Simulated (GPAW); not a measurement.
Planning a run of GPAW 26.7.0 on CsCu2I3 (Cmcm). The input:

```python
import json
import numpy as np
from gpaw.mpi import world
from gpaw import GPAW

calc = GPAW('gs.gpw').fixed_density(kpts={'size': (4, 4, 4), 'gamma': True},
    nbands=656,
    convergence={'bands': 563},
    txt='nscf.txt')
calc.write('full.gpw', mode='all')
res = {}
kpts = calc.get_ibz_k_points()
res['kpts'] = kpts
res['eigenvalues'] = [calc.get_eigenvalues(kpt=k) for k in range(len(kpts))]
res['n_electrons'] = calc.get_number_of_electrons()

if world.rank == 0:
    with open('result.json', 'w') as f:
        json.dump(res, f, default=lambda x: x.tolist())
```

```sh
mpirun -n 8 gpaw python run.py
```

The stored states that it reads are on a 4×4×4 mesh. Symmetry: Cmcm, No. 63, orthorhombic system. Conventional cell: a = 10.548 Å, b = 13.172 Å, c = 6.097 Å, α = 90.00°, β = 90.00°, γ = 90.00°. Cs has 10 I at 3.88 to 4.47 Å nearest. Nearest to Cu lie 4 I at 2.60 to 2.70 Å. I has 4 Cu at 2.70 Å and 2 Cs at 4.09 Å nearest. I has 2 Cu at 2.60 Å and 4 Cs at 3.88 to 4.47 Å nearest. Farther neighbours and most contacts between anions are not listed.

Question: How long will it take on 8 MPI ranks of AMD EPYC 9R45, shared host, and how much memory?

It took 13 min; on shared hardware allow 6.3 min to 25 min. Peak host memory was 9.8 GiB.

[Paths, hosts, dates, memory and timing lines, banners, echoed tables and standing remarks are left out of the program output.]

[Logs are printed without paths, hosts, clocks, repeated set-up lines and the standing remarks that a program may print on its own settings, such as how far it seeks lower states.]

[Runs of the session that timed out or met a known fault of the program may be left out.]

[Hosts, paths, dates, database ids (printed as entryN), source tags and the programs' standing remarks are cut or masked in the printed files.]
